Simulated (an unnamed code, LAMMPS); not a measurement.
# Structural relaxation of amorphous 75SiO2-25P2O5 (mol %) (112 atoms)

Wanted: the relaxed structure of amorphous 75SiO2-25P2O5 (mol %) (112 atoms) and its electronic structure.

Method: Kohn-Sham DFT, PBE, PAW (set soft_2), plane waves, in the unnamed code.

**1. The starting structure**

The cell holds 112 atoms: 21 Si, 14 P and 77 O. Cell: a = 11.792 Å, b = 11.792 Å, c = 11.792 Å, α = 90.0°, β = 90.0°, γ = 90.0°. 112 atoms (21 Si, 14 P, 77 O) placed at random at 2.28 g/cm³, melted at 5000 K for 10 ps at fixed volume with the Morse and Coulomb pair potential with partial charges (Pedone, Malavasi, Menziani, Cormack and Segre, J. Phys. Chem. B 110, 11780 (2006)). Quenched from 5000 K to 300 K at 50 K/ps and fixed volume, held 5 ps, then minimised at fixed cell.

Limits known from the start: The quench rate of 50 K/ps far exceeds what a furnace or splat quench reaches, so expect more defects and frozen-in strain than in a real sample. The network of bonds at the start is that of the classical potential that made the cell. Sampling is at Γ alone, for a cell whose shortest periodic width is 12 Å.

**2. The classical run that made the cell**

A classical potential makes the cell.

This step: classical MD, Morse and Coulomb pair potential with partial charges (Pedone, Malavasi, Menziani, Cormack and Segre, J. Phys. Chem. B 110, 11780 (2006)) (LAMMPS 22 Jul 2025 - Update 4).

in.lmp

```
# melt-quench of Si21P14O77
units metal
atom_style charge
boundary p p p
region box block 0 11.7924 0 11.7924 0 11.7924
create_box 3 box
mass 1 28.0850   # Si
mass 2 30.9738   # P
mass 3 15.9990   # O
create_atoms 1 random 21 38122 NULL overlap 1.5 maxtry 2000
create_atoms 2 random 14 38129 NULL overlap 1.5 maxtry 2000
create_atoms 3 random 77 38136 NULL overlap 1.5 maxtry 2000
pair_style hybrid/overlay pedone 5.5 coul/long 8.0
pair_coeff * * coul/long
pair_coeff 1 3 pedone 0.340554 2.006700 2.100000 1   # Si-O
pair_coeff 2 3 pedone 0.831326 2.585833 1.800790 1   # P-O
pair_coeff 3 3 pedone 0.042395 1.379316 3.618701 22   # O-O
set type 1 charge 2.4
set type 2 charge 3
set type 3 charge -1.2
kspace_style pppm 1.0e-4
neigh_modify delay 0 every 1 check yes
thermo_style custom step time temp pe press density
thermo_modify norm yes
timestep 0.002
thermo 100
min_style cg
minimize 1e-4 1e-4 200 2000
reset_timestep 0
velocity all create 5000 38123 mom yes dist gaussian
fix lim all nve/limit 0.05
fix lan all langevin 5000 5000 0.2 38124 zero yes
thermo 500
run 1000 post no
# [... 10 lines left out ...]
thermo 1250
fix md all nvt temp 300 300 0.2
run 2500 post no
unfix md
thermo 100
min_style cg
minimize 0 1e-3 2000 20000
write_dump all custom glass.dump id type xs ys zs modify sort id
```

Run with:

```bash
> lmp -in in.lmp -log none -nocite
```

The program printed:

```text
LAMMPS (22 Jul 2025 - Update 4)
Created orthogonal box = (0 0 0) to (11.7924 11.7924 11.7924)
Created 21 atoms
Created 14 atoms
Created 77 atoms
PPPM initialization ...
  G vector (1/distance) = 0.39538399
  grid = 15 15 15
  estimated relative force accuracy = 3.7656045e-05
   Step          Time           Temp          PotEng         Press         Density
         0   0              0             -0.74233317     502898.08      2.2837823
        95   0.19           0             -19.768582     -12225.95       2.2837823
Minimization stats:
  Stopping criterion = energy tolerance
  Energy initial, next-to-last, final =
    -0.742333174007259  -19.7666363834958  -19.7685818486235
  Force two-norm initial, final = 405.80105 4.2423354
  Iterations, force evaluations = 95 135
   Step          Time           Temp          PotEng         Press         Density
[... 12 lines left out ...]
[... 1 line left out ...]
   Step          Time           Temp          PotEng         Press         Density
[... 12 lines left out ...]
   Step          Time           Temp          PotEng         Press         Density
[... 2 lines left out ...]
     55000   110            317.17044     -19.951437     -20610.99       2.2837823
     55500   111            281.26926     -19.949464     -17419.231      2.2837823
   Step          Time           Temp          PotEng         Press         Density
     55500   111            281.26926     -19.949464     -17419.231      2.2837823
     55516   111.032        281.26926     -19.991122     -21070.737      2.2837823
Minimization stats:
  Stopping criterion = linesearch alpha is zero
  Energy initial, next-to-last, final =
     -19.9494637032567  -19.9911219075199  -19.9911219075199
  Force two-norm initial, final = 17.802469 1.3173005
  Iterations, force evaluations = 16 67
```

**3. Single point at the start**

The forces at the start show how far the geometry lies from a minimum of this functional.

input.yaml

```yaml
crystal:
  lattice:
    - [11.7924, 0.0, 0.0]
    - [0.0, 11.7924, 0.0]
    - [0.0, 0.0, 11.7924]
  atoms:
    - { symbol: Si, position: [0.93512, 0.65869, 0.168] }
    - { symbol: Si, position: [0.08572, 0.00764, 0.25242] }
    - { symbol: Si, position: [0.15117, 0.72958, 0.0206] }
    - { symbol: Si, position: [0.52362, 0.06943, 0.34695] }
    - { symbol: Si, position: [0.62208, 0.12014, 0.58449] }
    - { symbol: Si, position: [0.84608, 0.71535, 0.41621] }
    - { symbol: Si, position: [0.01896, 0.4041, 0.22788] }
    - { symbol: Si, position: [0.59331, 0.65592, 0.426] }
    - { symbol: Si, position: [0.20088, 0.85681, 0.60152] }
    - { symbol: Si, position: [0.77019, 0.56544, 0.99595] }
    - { symbol: Si, position: [0.55426, 0.88576, 0.93171] }
    - { symbol: Si, position: [0.7852, 0.33267, 0.61694] }
    - { symbol: Si, position: [0.44552, 0.27113, 0.18936] }
    - { symbol: Si, position: [0.18788, 0.22659, 0.12032] }
    - { symbol: Si, position: [0.41064, 0.84508, 0.43267] }
    - { symbol: Si, position: [0.81482, 0.17681, 0.94157] }
    - { symbol: Si, position: [0.23036, 0.7783, 0.25678] }
    - { symbol: Si, position: [0.81555, 0.93526, 0.84302] }
    - { symbol: Si, position: [0.98608, 0.31843, 0.80462] }
    - { symbol: Si, position: [0.18608, 0.54202, 0.37926] }
    - { symbol: Si, position: [0.87266, 0.9728, 0.09263] }
    - { symbol: P, position: [0.20365, 0.17686, 0.85616] }
    - { symbol: P, position: [0.64237, 0.8861, 0.18866] }
    - { symbol: P, position: [0.28997, 0.53966, 0.89337] }
    - { symbol: P, position: [0.81233, 0.93094, 0.58193] }
    - { symbol: P, position: [0.13918, 0.92098, 0.83534] }
    - { symbol: P, position: [0.97147, 0.57809, 0.81992] }
    - { symbol: P, position: [0.04895, 0.63668, 0.57521] }
    - { symbol: P, position: [0.6589, 0.56792, 0.66067] }
    - { symbol: P, position: [0.57539, 0.29475, 0.95311] }
    - { symbol: P, position: [0.42749, 0.51561, 0.27768] }
    - { symbol: P, position: [0.81221, 0.28875, 0.35726] }
    - { symbol: P, position: [0.03567, 0.0537, 0.5113] }
    - { symbol: P, position: [0.43995, 0.21246, 0.74477] }
    - { symbol: P, position: [0.53984, 0.6231, 0.88964] }
    - { symbol: O, position: [0.23752, 0.7696, 0.12536] }
    - { symbol: O, position: [0.81973, 0.89583, 0.70623] }
    - { symbol: O, position: [0.68222, 0.9045, 0.87787] }
    - { symbol: O, position: [0.76543, 0.91708, 0.15796] }
    - { symbol: O, position: [0.15034, 0.11028, 0.18859] }
    - { symbol: O, position: [0.58685, 0.59271, 0.76814] }
    - { symbol: O, position: [0.71178, 0.44783, 0.65524] }
    - { symbol: O, position: [0.5766, 0.41655, 0.91888] }
    - { symbol: O, position: [0.03955, 0.7167, 0.10375] }
    - { symbol: O, position: [0.90185, 0.71696, 0.29089] }
    - { symbol: O, position: [0.22139, 0.61577, 0.97548] }
    - { symbol: O, position: [0.94926, 0.65935, 0.49432] }
    - { symbol: O, position: [0.4176, 0.57774, 0.90046] }
    - { symbol: O, position: [0.31954, 0.52011, 0.35411] }
    - { symbol: O, position: [0.43656, 0.31504, 0.67214] }
    - { symbol: O, position: [0.11327, 0.74897, 0.58914] }
    - { symbol: O, position: [0.99852, 0.5993, 0.69033] }
    - { symbol: O, position: [0.03448, 0.6675, 0.88368] }
    - { symbol: O, position: [0.64407, 0.61426, 0.96712] }
    - { symbol: O, position: [0.97446, 0.52695, 0.18782] }
    - { symbol: O, position: [0.31698, 0.18466, 0.78926] }
    - { symbol: O, position: [0.16948, 0.66841, 0.32066] }
    - { symbol: O, position: [0.85056, 0.57958, 0.86912] }
    - { symbol: O, position: [0.4702, 0.97816, 0.9015] }
    - { symbol: O, position: [0.91636, 0.25492, 0.90185] }
    - { symbol: O, position: [0.98188, 0.97406, 0.17035] }
    - { symbol: O, position: [0.01966, 0.92617, 0.79308] }
    - { symbol: O, position: [0.11462, 0.44616, 0.32098] }
    - { symbol: O, position: [0.15605, 0.84767, 0.93925] }
    - { symbol: O, position: [0.47336, 0.16256, 0.2654] }
    - { symbol: O, position: [0.17284, 0.048, 0.85015] }
    - { symbol: O, position: [0.4541, 0.39087, 0.25404] }
    - { symbol: O, position: [0.31345, 0.84074, 0.53254] }
    - { symbol: O, position: [0.34723, 0.79136, 0.32467] }
    - { symbol: O, position: [0.58647, 0.58743, 0.55554] }
    - { symbol: O, position: [0.78702, 0.444, 0.03134] }
    - { symbol: O, position: [0.70302, 0.32139, 0.30338] }
    - { symbol: O, position: [0.69035, 0.2332, 0.94593] }
    - { symbol: O, position: [0.10764, 0.24744, 0.80468] }
    - { symbol: O, position: [0.15943, 0.89577, 0.28024] }
    - { symbol: O, position: [0.13003, 0.56021, 0.5085] }
    - { symbol: O, position: [0.52034, 0.75426, 0.89321] }
    - { symbol: O, position: [0.84053, 0.1023, 0.05349] }
    [... 28 atom lines left out ...]
    - { symbol: O, position: [0.43798, 0.97488, 0.40351] }
    - { symbol: O, position: [0.81916, 0.83823, 0.49035] }
    - { symbol: O, position: [0.28083, 0.41561, 0.91982] }
    - { symbol: O, position: [0.59884, 0.98374, 0.26452] }
    - { symbol: O, position: [0.0537, 0.1663, 0.56149] }
    - { symbol: O, position: [0.82436, 0.16247, 0.37038] }
kpoints:
  mp_grid: { grid: [1, 1, 1] }
hamiltonian:
  xc: pbe
scf:
  occupations: { method: fermi_dirac, width: 0.025 }
output:
  forces: true
```

Run with:

```bash
> dft run input.yaml --threads 4 --pin off --max-ram 8192MiB --backend cpu --events-out ev --progress --plain --runs-dir out
```

The program printed:

```text
Engine: dft, aarch64-unknown-linux-gnu
Pseudopotentials: kind: paw
Pseudopotential: Si, paw, valence charge 4, recommended cutoff 420 eV (normal), Si.paw
Pseudopotential: P, paw, valence charge 5, recommended cutoff 420 eV (normal), P.paw
Pseudopotential: O, paw, valence charge 6, recommended cutoff 420 eV (normal), O.paw
[... 5 lines on functional and potentials left out ...]
Crystal: 112 atoms, lattice volume = 1639.859 Å³
Basis set: ecut = 420 eV, 31967 PW (Γ), exchange–correlation on 160×160×160 points (8 copies of the dense FFT grid, shifted against one another)
Bands: 420, of which v1, the nominal top of the filled ones, is band 308 counted from 1 (307 counted from 0)
Symmetry: 1 space group operations
Space group: P1 (ITA 1), of the structure as read, at distance tolerance 1.2e-4 Å
k-points: 1
[... 7 lines on functional and potentials left out ...]
Initial density: superposition of atomic densities (neutral atoms: chi_scale 0, normalization atom), corrected by the library's trained network
Initial wavefunctions: pseudopotential atomic-orbital guess
Functional: x = pbe(κ = 0.804, μ = 0.219515), c = pbe(β = 0.066725)
SCF iter   1: F=—  HF=-67685.821789 eV  |F-HF|=—  |Δ(HF+E_count)|=         —  Δρ=5.99e-3  dr2=1.13e0  ethr=1.77e-3  ⟨swp⟩=7.0  Hψ=2214  notcnv=0  defer=81
preconditioner: auto → Resta (q_TF=auto, 2.318 Å⁻¹)  ε∞=2.9  [insulator: Δε(μ)=2.313 eV  Ē_g=16.382 eV  σ=0.025 eV  W_gap=1.00  n_scr=340 (ndim 8)  ℏωp=22.8 eV  f_vac=0.235  D(μ)=0.00/eV (n_scr^D=0)  ε∞_Penn≈2.9]
SCF iter   2: F=—  HF=-67685.525719 eV  |F-HF|=—  |Δ(HF+E_count)|=   2.96e-1  Δρ=3.25e-3  dr2=2.61e-1  ethr=1.83e-4  ⟨swp⟩=3.0  Hψ=736  notcnv=0  defer=103
SCF iter   3: F=—  HF=-67685.451238 eV  |F-HF|=—  |Δ(HF+E_count)|=   7.45e-2  Δρ=1.36e-3  dr2=8.78e-2  ethr=4.24e-5  ⟨swp⟩=3.0  Hψ=664  notcnv=0  defer=45
automatic band count: iteration 3 solves 357 bands in place of 420: the levels show a gap, and the empty bands left out lie too high to hold charge; the band table lists the bands solved (type scf.n_extra_bands for more)
SCF iter   4: F=—  HF=-67685.418974 eV  |F-HF|=—  |Δ(HF+E_count)|=   3.23e-2  Δρ=6.69e-4  dr2=8.49e-3  ethr=1.43e-5  ⟨swp⟩=3.0  Hψ=575  notcnv=0  defer=45
SCF iter   5: F=—  HF=-67685.417895 eV  |F-HF|=—  |Δ(HF+E_count)|=   1.08e-3  Δρ=3.83e-4  dr2=2.11e-3  ethr=1.38e-6  ⟨swp⟩=4.0  Hψ=718  notcnv=0  defer=40
SCF iter   6: F=—  HF=-67685.417692 eV  |F-HF|=—  |Δ(HF+E_count)|=   2.04e-4  Δρ=1.08e-4  dr2=1.68e-4  ethr=3.42e-7  ⟨swp⟩=3.0  Hψ=571  notcnv=0  defer=40
SCF iter   7: F=—  HF=-67685.417769 eV  |F-HF|=—  |Δ(HF+E_count)|=   7.71e-5  Δρ=5.93e-5  dr2=5.01e-5  ethr=2.73e-8  ⟨swp⟩=3.0  Hψ=636  notcnv=0  defer=40
SCF iter   8: F=—  HF=-67685.417373 eV  |F-HF|=—  |Δ(HF+E_count)|=   3.95e-4  Δρ=1.52e-5  dr2=3.93e-6  ethr=8.13e-9  ⟨swp⟩=3.0  Hψ=570  notcnv=0  defer=40
SCF iter   9: F=—  HF=-67685.417375 eV  |F-HF|=—  |Δ(HF+E_count)|=   1.45e-6  Δρ=7.59e-6  dr2=8.77e-7  ethr=6.37e-10  ⟨swp⟩=3.0  Hψ=638  notcnv=0  defer=40
SCF iter  10: F=—  HF=-67685.417375 eV  |F-HF|=—  |Δ(HF+E_count)|=   7.43e-8  Δρ=3.73e-6  dr2=2.13e-7  ethr=1.42e-10  ⟨swp⟩=3.0  Hψ=631  notcnv=0  defer=40
SCF iter  11: F=-67685.417375 eV  HF=-67685.417375 eV  |F-HF|=1.61e-8  |Δ(HF+E_count)|=   3.51e-8  Δρ=1.04e-6  dr2=2.38e-8  ethr=1.62e-11  ⟨swp⟩=6.0  Hψ=1352  notcnv=0
SCF 1 converged in 11 iterations: F = -67685.417375 eV  dr2 = 2.38e-8
  greatest PAW one-centre occupation: 0.876 electrons in one spin orbital (limit 2), on the O atom at site 49 (counted from 0), in its partial waves of l = 0
SCF converged after 11 iterations
Free energy (F): -67685.417375 eV
Harris-Foulkes:  -67685.417375 eV  (|F-HF|=1.61e-8)
Internal energy: -67685.417375 eV  (E = F + TS)
E sigma→0 (E₀):  -67685.417375 eV
Fermi energy:    4.769179 eV
--- Per-component energies (eV) ---
  E_band       = -3767.356015
  E_kinetic    = 15748.676281
  E_local      = -48870.898640  (includes V_loc(G=0)·N_el)
  E_nonlocal   = 4619.040321
  E_hartree    = 18431.699493
  E_xc         = -7735.852276
  E_vxc        = -9129.822490  (∫ρ·V_xc dr)
  E_paw        = -30986.102043  (= ΣΔE_a)
  E_vpaw       = -2997.947872  (= ΣTr[D̂ρ^β])
  E_aug_tail   = 0.197292  (compensation charges beyond the density's cutoff)
  E_ewald      = -18892.177803
  E_smearing   = -0.000000  (= −TS)
  E_closure    = -0.000000  (closes the sum)
  Σ components = -67685.417375   (vs F -67685.417375, Δ=0.00e0)
--- Forces (eV/Å), atoms counted from 1 ---
  atom   1  Si    -0.12773011    -2.05152147    -0.48006732
  atom   2  Si     0.17663117    -0.28344348     0.52960064
  atom   3  Si     0.39099015    -1.71225103     0.27261626
  atom   4  Si     0.69675121    -2.38275498     0.03000595
  atom   5  Si     0.25924279     1.23874872     0.83730457
  atom   6  Si     0.75573593     0.64579657     0.08581651
  atom   7  Si    -1.13524335     0.78047997     1.43401768
  atom   8  Si    -0.41279429     0.38939095     1.99014327
  atom   9  Si    -1.81895374     1.18148196    -0.51984042
  atom  10  Si     1.86713069    -0.98738855    -0.36413645
  atom  11  Si     1.92197342     0.29620701     0.43151856
  atom  12  Si    -0.48098840     0.33348622    -2.17261657
  atom  13  Si    -0.35599004     0.42054361    -1.25621950
  atom  14  Si    -0.90631476    -0.21680297     1.34184758
[...]
atom 111  O     -0.07227827    -0.06193054    -0.03309103
  atom 112  O      0.88187054    -0.56774050     0.30413717
  max |Σ_I F_I| component: 9.12e-5 eV/Å
```

Run time: 22 s. Hardware: 4 threads of Arm Neoverse V1, shared host; peak memory 2.1 GiB.

Numbers from this run:

```
free energy            : -67685.4174 eV
free energy per atom   : -604.3341 eV/atom
SCF cycles             : 11
r.m.s. force component : 1.27 eV/Å
longest force          : 5.856 eV/Å
Fermi energy           : 4.769 eV
```

The r.m.s. force component of 1.3 eV/Å sets the starting point.

Neighbours are counted within 2.02 Å (O-Si), 1.98 Å (O-P).

Length of the force by element and coordination:

| element | coordination | atoms | mean length of the force (eV/Å) | spread | least | most |
| --- | --- | --- | --- | --- | --- | --- |
| O | all | 77 | 1.45 | 0.843 | 0.101 | 4.08 |
| O | 1 | 14 | 0.976 | 0.629 | 0.101 | 2.38 |
| O | 2 | 63 | 1.55 | 0.848 | 0.270 | 4.08 |
| P | all | 14 | 3.58 | 1.77 | 1.11 | 5.86 |
| Si | all | 21 | 2.08 | 0.744 | 0.626 | 3.83 |

(Continued in part 2 of 4.)

[Long decimals in the printed logs are rounded to 6 places.]

[Logs are printed without paths, hosts, clocks, repeated set-up lines and the standing remarks that a program may print on its own settings, such as how far it seeks lower states.]

[Hosts, paths, dates, database ids (printed as entryN), source tags and the programs' standing remarks are cut or masked in the printed files.]

[A walk said to have stopped at its limit may instead have ended on an SCF cycle that didn't converge.]
